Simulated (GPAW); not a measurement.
# A resonance of the S K edge of MoS2 (R3m) against bond length

The cell was scaled uniformly, with the atoms at fixed fractional places, and the S K spectrum of atom 2 (3 Mo at 2.39 Å (pyramidal, site symmetry 3m) at V × 1) was computed each time (GPAW, PBE, full core hole (charged cell), 9-atom cell with 5.5 Å between holes, 5×5×4 k points, dipole transitions, Gaussian full width 0.9 eV up to 4 eV, rising linearly to 3.5 eV at 25 eV). One of the maxima over 12 eV that can be followed through the series is drawn at random; its energy counts from each run's own zero, the lowest empty level, and is refined by a parabola through three grid points.

| volume | nearest distance R (Å) | maximum (eV) |
| --- | --- | --- |
| V × 0.94 | 2.341 | ? |
| V × 0.97 | 2.366 | 20.19 |
| V × 1 | 2.390 | 19.98 |
| V × 1.03 | 2.414 | 19.80 |
| V × 1.06 | 2.437 | 19.64 |

A scattering resonance should follow E = a + b/R². Fit this to the given rows and predict the maximum at V × 0.94.

With x = 1/R²: 0.17864, 0.17507, 0.17160 and 0.16838 Å⁻², mean 0.17342; the mean of E is 19.902 eV. Σ(x − x̄)(E − Ē) = 0.003138 and Σ(x − x̄)² = 5.868e-05, so b = 53.5 eV Å² and a = 19.902 − 53.5 × 0.17342 = 10.63 eV. The line passes the given rows within 0.01 eV. At R = 2.341 Å, x = 0.18247 and E = 20.39 eV. The run gives 20.44 eV: the extrapolation misses by -0.05 eV, against a total move of 0.80 eV over the series. The offset a shouldn't be read as the rule's energy origin: the zero itself moves with volume. Over so small a range of R any smooth trend fits this form. The crystal has 2 inequivalent S sites and not all are shown here, while a measurement adds them all. The holes are only 5.5 Å apart, so the shape is probably not converged with cell size; no larger cell was run here.

Measured cost of this study's runs, whether or not they are used above (GPAW, PBE, MoS2, cutoff 430 eV), all on 4 MPI ranks of Intel Xeon Platinum 8581C at 2.30GHz (Emerald Rapids), shared host:

| run | atoms | k-mesh | spectrum's k-mesh | empty bands | core hole | wall time |
| --- | --- | --- | --- | --- | --- | --- |
| SCF | 3 | 9×9×9 | – | – | – | 31 s |
| core-level spectrum | 9 | 4×4×3 | 5×5×4 | 113 | FCH | 80 s |
| core-level spectrum | 9 | 4×4×3 | 5×5×4 | 107 | FCH | 74 s |
| core-level spectrum | 9 | 4×4×3 | 5×5×4 | 110 | FCH | 76 s |
| core-level spectrum | 9 | 4×4×3 | 5×5×4 | 116 | FCH | 80 s |
| core-level spectrum | 9 | 4×4×3 | 5×5×4 | 118 | FCH | 83 s |

[Hosts, paths, dates, database ids (printed as entryN), source tags and the programs' standing remarks are cut or masked in the printed files.]

[Lists of maxima count a maximum above −3 eV only where it reaches 4 % of the highest in the window and stands out from its surroundings by 2 % of it (1.5 % where it reaches 55 %); shoulders and weaker maxima are passed over, and of the rest the first, up to two pre-edge ones and the few strongest are named.]
